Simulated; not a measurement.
**Glassy 61P2O5-28SrO-11Al2O3 (mol %) (97 atoms): from LDA to hybrid functionals**

Aim: see how levels and forces of glassy 61P2O5-28SrO-11Al2O3 (mol %) (97 atoms) change from semilocal to hybrid functionals, and at what cost.

Calculated with an electronic-structure code; Kohn-Sham DFT, PBE, PAW (set soft_2), plane waves.

Report form: the programs' logs are mostly left out.

### 1. Set-up

The cell holds 97 atoms: 22 P, 5 Sr, 4 Al and 66 O. Cell: a = 11.092 Å, b = 11.092 Å, c = 11.092 Å, α = 90.0°, β = 90.0°, γ = 90.0°. 97 atoms (22 P, 5 Sr, 4 Al, 66 O) placed at random at 2.77 g/cm³, melted at 4000 K for 10 ps at fixed volume with the Morse and Coulomb pair potential with partial charges (Pedone, Malavasi, Menziani, Cormack and Segre, J. Phys. Chem. B 110, 11780 (2006)). Quenched from 4000 K to 300 K at 500 K/ps and fixed volume, held 10 ps at zero pressure.

Before any run, some limits are plain. The quench rate of 500 K/ps is orders of magnitude faster than experiment, which tends to freeze in extra defects. The network of bonds at the start is that of the classical potential that made the cell, and needn't be the one that DFT or experiment would give. Only the Γ point is sampled, in a cell whose shortest periodic width is 11 Å.

### 2. Plane-wave single point

This run is the reference for what follows, at a cutoff of 420 eV.

Contents of input.yaml:

```yaml
crystal:
  lattice:
    - [11.09234, 0.0, 0.0]
    - [0.0, 11.09234, 0.0]
    - [0.0, 0.0, 11.09234]
  atoms:
    - { symbol: P, position: [0.42168, 0.49255, 0.64361] }
    - { symbol: P, position: [0.22494, 0.91284, 0.40971] }
    - { symbol: P, position: [0.44825, 0.81542, 0.96527] }
    - { symbol: P, position: [0.09013, 0.64054, 0.73732] }
    - { symbol: P, position: [0.9796, 0.30938, 0.7935] }
    - { symbol: P, position: [0.69205, 0.44258, 0.57523] }
    - { symbol: P, position: [0.31883, 0.35939, 0.0155] }
    - { symbol: P, position: [0.13614, 0.18466, 0.13593] }
    - { symbol: P, position: [0.83237, 0.97508, 0.38557] }
    - { symbol: P, position: [0.58268, 0.42027, 0.08921] }
    - { symbol: P, position: [0.94626, 0.22133, 0.33217] }
    - { symbol: P, position: [0.02591, 0.82325, 0.25865] }
    - { symbol: P, position: [0.72288, 0.11785, 0.04063] }
    - { symbol: P, position: [0.78094, 0.70154, 0.57711] }
    - { symbol: P, position: [0.95757, 0.55678, 0.28459] }
    - { symbol: P, position: [0.68783, 0.32335, 0.33172] }
    - { symbol: P, position: [0.3599, 0.76728, 0.58895] }
    - { symbol: P, position: [0.40475, 0.25408, 0.76909] }
    - { symbol: P, position: [0.30196, 0.43487, 0.38559] }
    - { symbol: P, position: [0.8416, 0.87812, 0.97168] }
    - { symbol: P, position: [0.24491, 0.6217, 0.96469] }
    - { symbol: P, position: [0.6465, 0.83222, 0.77404] }
    - { symbol: Sr, position: [0.56218, 0.01021, 0.48761] }
    - { symbol: Sr, position: [0.00352, 0.95084, 0.64847] }
    - { symbol: Sr, position: [0.91185, 0.54421, 0.00337] }
    - { symbol: Sr, position: [0.43869, 0.10172, 0.25111] }
    - { symbol: Sr, position: [0.64381, 0.72618, 0.23497] }
    - { symbol: Al, position: [0.70129, 0.2973, 0.83082] }
    - { symbol: Al, position: [0.04805, 0.43148, 0.52751] }
    - { symbol: Al, position: [0.04541, 0.06283, 0.88649] }
    - { symbol: Al, position: [0.32108, 0.98834, 0.7793] }
    - { symbol: O, position: [0.89771, 0.09169, 0.35382] }
    - { symbol: O, position: [0.02326, 0.47907, 0.19967] }
    - { symbol: O, position: [0.4402, 0.5207, 0.7837] }
    - { symbol: O, position: [0.22089, 0.09796, 0.19875] }
    - { symbol: O, position: [0.7204, 0.96046, 0.31398] }
    - { symbol: O, position: [0.81419, 0.19334, 0.10808] }
    - { symbol: O, position: [0.36931, 0.35197, 0.6796] }
    - { symbol: O, position: [0.82527, 0.55181, 0.24467] }
    - { symbol: O, position: [0.31874, 0.53663, 0.29861] }
    - { symbol: O, position: [0.99733, 0.88648, 0.14275] }
    - { symbol: O, position: [0.1784, 0.01608, 0.8192] }
    - { symbol: O, position: [0.60418, 0.94478, 0.71692] }
    - { symbol: O, position: [0.26208, 0.80487, 0.49461] }
    - { symbol: O, position: [0.48396, 0.79431, 0.53522] }
    - { symbol: O, position: [0.56085, 0.48337, 0.60913] }
    - { symbol: O, position: [0.34563, 0.85739, 0.69544] }
    - { symbol: O, position: [0.00087, 0.68802, 0.27474] }
    - { symbol: O, position: [0.82328, 0.29508, 0.32081] }
    - { symbol: O, position: [0.53187, 0.26853, 0.79796] }
    - { symbol: O, position: [0.81899, 0.97691, 0.5183] }
    - { symbol: O, position: [0.19261, 0.61022, 0.83647] }
    - { symbol: O, position: [0.07477, 0.35652, 0.88293] }
    - { symbol: O, position: [0.65878, 0.38635, 0.98048] }
    - { symbol: O, position: [0.98712, 0.17124, 0.79183] }
    - { symbol: O, position: [0.76336, 0.558, 0.59343] }
    - { symbol: O, position: [0.13615, 0.98961, 0.47157] }
    - { symbol: O, position: [0.03697, 0.22149, 0.22707] }
    - { symbol: O, position: [0.68689, 0.40689, 0.44316] }
    - { symbol: O, position: [0.28175, 0.48906, 0.99888] }
    - { symbol: O, position: [0.70213, 0.74866, 0.67969] }
    - { symbol: O, position: [0.22943, 0.2868, 0.09118] }
    - { symbol: O, position: [0.93145, 0.87982, 0.34709] }
    - { symbol: O, position: [0.71858, 0.34225, 0.66171] }
    - { symbol: O, position: [0.82166, 0.75818, 0.03206] }
    - { symbol: O, position: [0.7559, 0.86486, 0.85739] }
    - { symbol: O, position: [0.00118, 0.27354, 0.44565] }
    - { symbol: O, position: [0.57876, 0.55144, 0.11181] }
    - { symbol: O, position: [0.76956, 0.98365, 0.04004] }
    - { symbol: O, position: [0.99596, 0.35647, 0.66872] }
    - { symbol: O, position: [0.37343, 0.12968, 0.72842] }
    - { symbol: O, position: [0.07938, 0.13386, 0.0256] }
    - { symbol: O, position: [0.54712, 0.79102, 0.86778] }
    - { symbol: O, position: [0.11975, 0.77134, 0.70558] }
    - { symbol: O, position: [0.85706, 0.34529, 0.8465] }
    - { symbol: O, position: [0.9523, 0.92997, 0.91311] }
    - { symbol: O, position: [0.35176, 0.71398, 0.9635] }
    - { symbol: O, position: [0.59873, 0.13223, 0.09634] }
    [... 13 atom lines left out ...]
    - { symbol: O, position: [0.63305, 0.36618, 0.21115] }
    - { symbol: O, position: [0.36325, 0.6327, 0.62298] }
    - { symbol: O, position: [0.34217, 0.28661, 0.8932] }
    - { symbol: O, position: [0.34112, 0.31167, 0.33273] }
    - { symbol: O, position: [0.96236, 0.51352, 0.41745] }
    - { symbol: O, position: [0.39446, 0.93267, 0.91749] }
kpoints:
  mp_grid: { grid: [1, 1, 1] }
hamiltonian:
  xc: pbe
scf:
  occupations: { method: fixed }
output:
  forces: true
  stress: true
  populations: true
  dos:
    method: { smearing: { sigma: 0.08 } }
    de: 0.1
    projected: { site_lists: { Al: [Al], O: [O], P: [P], Sr: [Sr] } }
  eigenvalues: true
  write_density: true
  write_potential: true
  volumetric_format: npy
```

Started as:

```bash
$ dft run input.yaml --threads 4 --pin off --max-ram 8192MiB --backend cpu --events-out ev --progress --plain --runs-dir out
```

It took 27 s on 4 threads of Arm Neoverse V1, shared host; peak memory 1.7 GiB.

The run gave:

```yaml
free_energy: -73988.2728 eV
free_energy_per_atom: -762.7657 eV/atom
scf_cycles: 11
pressure: 2.499 GPa
r_m_s_force_component: 1.627 eV/Å
longest_force: 6.633 eV/Å
fermi_energy: 5.325 eV
spacing_of_highest_filled_and_lowest_empty_level: 0.9929 eV
spilling_of_the_projection: 0.01705
```

The r.m.s. force component of 1.6 eV/Å and the pressure of 2.5 GPa set the scale for the differences below.

### 3. Functional HSE06

HSE06 mixes in a quarter of exact exchange at short range, which counters self-interaction, at a higher cost.

This step: Kohn-Sham DFT, HSE06, PAW (set soft_2), plane waves.

Edit input.yaml of step 2 so:

```diff
@@ -10,3 +10,3 @@
 hamiltonian:
-  xc: pbe
+  xc: hse06
 scf:
@@ -22,4 +22 @@
   eigenvalues: true
-  write_density: true
-  write_potential: true
-  volumetric_format: npy
```

Elapsed: 5.7 min, on 4 threads; peak memory 4.2 GiB.

The program notes that the exchange threshold is loose for the stress and the SCF threshold is loose for the stress.

Forces differ from the reference by 335 meV/Å r.m.s., 21 % of their size; the pressure by -5.5 GPa and the gap by +1.7 eV. It took 5.7 min and 19 cycles; the reference's time can't be set against it, since the two runs asked for unlike analyses.

Numbers from this run:

```
free energy                                      : -74005.6626 eV
free energy per atom                             : -762.9450 eV/atom
SCF cycles                                       : 19
pressure                                         : -3.023 GPa
r.m.s. force component                           : 1.665 eV/Å
longest force                                    : 7.013 eV/Å
Fermi energy                                     : 4.196 eV
gap (highest filled to lowest empty level) : 2.729 eV
spilling of the projection                       : 0.01696
```

Length of the force by element and coordination:

```
element  coordination  atoms  mean length of the force (eV/Å)  spread  least  most
     Al           all      4                             2.10   0.439   1.40  2.60
     Al             4      2                             2.44   0.158   2.28  2.60
     Al             5      2                             1.76   0.361   1.40  2.12
      O           all     66                             1.96    1.19  0.402  6.26
      O             1      4                             1.91    1.08  0.651  3.23
      O             2     52                             2.03    1.26  0.402  6.26
      O             3     10                             1.59   0.658  0.543  2.57
      P           all     22                             4.22    1.19   2.46  7.01
      P             4     21                             4.30    1.17   2.46  7.01
      P             5      1                             2.66       0   2.66  2.66
     Sr           all      5                             1.76   0.721  0.930  2.65
     Sr             5      1                             2.53       0   2.53  2.53
     Sr             6      2                             1.79   0.859  0.930  2.65
     Sr             7      2                             1.34   0.291   1.05  1.63
```

Löwdin charges by element and coordination (they lack the spilled electrons, 0.099 e an atom on average):

```
element  coordination  atoms  mean charge (e)  spread   least    most
     Al           all      4             1.41  0.0178    1.39    1.43
     Al             4      2             1.41  0.0213    1.39    1.43
     Al             5      2             1.40  0.0122    1.39    1.41
      O           all     66           -0.844  0.0949   -1.03  -0.697
      O             1      4           -0.921  0.0568  -0.969  -0.826
      O             2     52           -0.822  0.0901   -1.03  -0.697
      O             3     10            -0.93  0.0597   -1.02  -0.804
      P           all     22             2.31  0.0505    2.20    2.41
      P             4     21             2.31  0.0456    2.25    2.41
      P             5      1             2.20       0    2.20    2.20
     Sr           all      5             1.80  0.0201    1.78    1.84
     Sr             5      1             1.78       0    1.78    1.78
     Sr             6      2             1.79  0.0059    1.79    1.80
     Sr             7      2             1.81  0.0252    1.79    1.84
```

Density of states as counts of states in windows of 1 eV (from the Fermi level), total and the larger projections:

```
from (eV)  to (eV)  total   O p  P p  O s
      -14      -13   10.8   7.2  2.2  0.5
      -13      -12    8.6   5.9  1.9  0.3
      -12      -11    7.2   4.9  1.2  0.4
      -11      -10    9.6   6.7  1.1  0.6
      -10       -9   20.8  15.4  2.2  1.8
       -9       -8   35.3  28.5  2.8  2.3
       -8       -7   37.2  30.9  2.4  2.1
       -7       -6   42.4  36.8  1.9  1.8
       -6       -5   46.6  41.2  2.0  1.5
       -5       -4   45.1  41.3  1.5  0.9
       -4       -3   49.3  46.1  1.1  0.6
       -3       -2   30.9  29.1  0.6  0.2
       -2       -1   22.3  21.2  0.4  0.1
       -1        0    7.1   6.9  0.1  0.0
        0        1    1.3   1.2  0.0  0.0
        1        2    0.0   0.0  0.0  0.0
        2        3    2.0   0.2  0.3  0.5
        3        4    4.0   0.4  0.8  0.6
        4        5   15.2   1.5  3.1  1.8
```

The curve was stored every 0.100 eV, coarse against its broadening of 0.08 eV, so these counts are rough.

With fixed occupations the program's Fermi level is the highest filled level; weight inside the gap is the broadening of levels at its edges.

Between -26 and -14 eV lie 162 more states.

The stored curve holds about 537 of the 568 electrons; the rest, give or take the few that broadening carries across the Fermi level, lie in deeper levels below its range.

The levels nearest the highest filled one (over half full), pooled over k-points and spins:

```
level less the highest filled one (eV)  occupation
                                 -1.23           2
                                 -1.04           2
                                -0.952           2
                                -0.861           2
                                -0.312           2
                                     0           2
                                  2.73           0
                                  3.63           0
                                  3.76           0
                                  4.11           0
                                  4.27           0
                                  4.41           0
```

### 4. Functional r2SCAN (500 eV)

The meta-GGA r2SCAN uses the kinetic energy density as well as the density and its gradient. Besides, the cutoff goes from 420 to 500 eV.

This step: Kohn-Sham DFT, r2SCAN, PAW (set soft_2), plane waves.

Edit input.yaml of step 3 so:

```diff
@@ -10,3 +10,3 @@
 hamiltonian:
-  xc: hse06
+  xc: r2scan
 scf:
```

Run time: 62 s. Hardware: 4 threads; peak memory 3.5 GiB.

Forces differ from the reference by 246 meV/Å r.m.s., 15 % of their size; the pressure by -5.1 GPa and the gap by +0.65 eV. It took 62 s and 11 cycles; the reference's time can't be set against it, since the two runs asked for unlike analyses.

### 5. Functional LDA

LDA has no gradient correction and tends to overbind.

This step: Kohn-Sham DFT, LDA, PAW (set soft_2), plane waves.

Edit input.yaml of step 4 so:

```diff
@@ -10,3 +10,3 @@
 hamiltonian:
-  xc: r2scan
+  xc: lda
 scf:
```

Wall time 28 s (4 threads); peak memory 1.6 GiB; 1.8 min of CPU time.

Forces differ from the reference by 235 meV/Å r.m.s., 14 % of their size; the pressure by -7.1 GPa and the gap by +0.0075 eV.

### 6. Functional PBE0

PBE0 mixes in a quarter of exact exchange at all ranges.

This step: Kohn-Sham DFT, PBE0, PAW (set soft_2), plane waves.

Edit input.yaml of step 5 so:

```diff
@@ -10,3 +10,3 @@
 hamiltonian:
-  xc: lda
+  xc: pbe0
 scf:
```

Elapsed: 5.8 min, on 4 threads; peak memory 4.2 GiB; 22 min of CPU time.

Forces differ from the reference by 337 meV/Å r.m.s., 21 % of their size; the pressure by -5.6 GPa and the gap by +2.5 eV. It took 5.8 min and 20 cycles; the reference's time can't be set against it, since the two runs asked for unlike analyses.

### 7. Functional PBEsol

PBEsol restores the gradient expansion of exchange for slowly varying densities and usually gives shorter bonds in solids than PBE.

This step: Kohn-Sham DFT, PBEsol, PAW (set soft_2), plane waves.

Edit input.yaml of step 6 so:

```diff
@@ -10,3 +10,3 @@
 hamiltonian:
-  xc: pbe0
+  xc: pbesol
 scf:
```

It took 27 s on 4 threads; peak memory 1.7 GiB; 1.7 min of CPU time.

Forces differ from the reference by 84 meV/Å r.m.s., 5.2 % of their size; the pressure by -2.9 GPa and the gap by -0.0082 eV.

### 8. Functional B3LYP

B3LYP mixes in a fifth of exact exchange at all ranges, with LYP correlation.

This step: Kohn-Sham DFT, B3LYP, PAW (set soft_2), plane waves.

Edit input.yaml of step 7 so:

```diff
@@ -10,3 +10,3 @@
 hamiltonian:
-  xc: pbesol
+  xc: b3lyp
 scf:
```

Run time: 5.5 min. Hardware: 4 threads; peak memory 4.2 GiB; 21 min of CPU time.

Forces differ from the reference by 287 meV/Å r.m.s., 18 % of their size; the pressure by -3.8 GPa and the gap by +2.1 eV. It took 5.5 min and 19 cycles; the reference's time can't be set against it, since the two runs asked for unlike analyses.

### 9. The ladder side by side

Each row is set against the plane-wave reference (Kohn-Sham DFT, PBE, PAW (set soft_2), plane waves; r.m.s. force component 1.63 eV/Å). Times are for 4 threads of Arm Neoverse V1, shared host. The reference's time includes grids, which some other runs skip.

```
                       run  Δ force, r.m.s. (meV/Å)  share of r.m.s. force (%)  Δ pressure (GPa)  Δ gap (eV)  cycles     time  host memory (GiB)
                 reference                        -                          -                 -           -      11     27 s                1.7
          functional HSE06                      335                       20.6             -5.52        1.74      19  5.7 min                4.2
functional r2SCAN (500 eV)                      246                       15.1             -5.13       0.652      11     62 s                3.5
            functional LDA                      235                       14.4             -7.13      0.0075      12     28 s                1.6
           functional PBE0                      337                       20.7             -5.61        2.52      20  5.8 min                4.2
         functional PBEsol                     83.8                       5.15             -2.94     -0.0082      12     27 s                1.7
          functional B3LYP                      287                       17.7             -3.75        2.07      19  5.5 min                4.2
```

(Part 1 of 2 ends here.)

[Logs are printed without paths, hosts, clocks, repeated set-up lines and the standing remarks that a program may print on its own settings, such as how far it seeks lower states.]

[Hosts, paths, dates, database ids (printed as entryN), source tags and the programs' standing remarks are cut or masked in the printed files.]
